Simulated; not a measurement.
```
! title: Lattice dynamics of Rb (Im-3m, 1 atom in the cell)
! method: DFT PBEsol, scalar-relativistic, plane waves, PAW
! program: unnamed code
! settings of one run: cutoff 420 eV, 12×12×12 k-mesh, 4×4×4 q-mesh, Methfessel-Paxton occupations, smearing width 0.15 eV
! cost: 4 runs, 1.8 min in all on 4 threads of Arm Neoverse V2, shared host (the runs of this entry)
! notes: The database entry behind the starting cell lists a temperature near 78 K. With no gap, or one that is small against the smearing, the frequencies hang on the k mesh and the smearing, most of all near Kohn anomalies. These are harmonic frequencies at zero temperature: anharmonic shifts, linewidths and thermal expansion are left out.
! space group after relaxation (within 0.01 Å): Im-3m
! volume per atom: 86.4 Å³
! electronic character: no gap on this mesh
! lowest mode on the q mesh (acoustic modes at Γ apart): 6.6 cm⁻¹
! highest frequency on the path or at a solved wavevector: 49.4 cm⁻¹
! zero-point energy per atom: 5.87 meV
! heat capacity at 300 K: 24.9 J/(mol atoms K)
! vibrational entropy at 300 K: 74.3 J/(mol atoms K)
! Debye temperature (second moment): 63 K
! imaginary modes on the 4×4×4 q mesh: none
CELL_PARAMETERS angstrom
-2.78473 2.78473 2.78473
2.78473 -2.78473 2.78473
2.78473 2.78473 -2.78473
ATOMIC_POSITIONS crystal
Rb 0.00000 0.00000 0.00000
```

[Logs are printed without paths, hosts, clocks, repeated set-up lines and the standing remarks that a program may print on its own settings, such as how far it seeks lower states.]

[Hosts, paths, dates, database ids (printed as entryN), source tags and the programs' standing remarks are cut or masked in the printed files.]
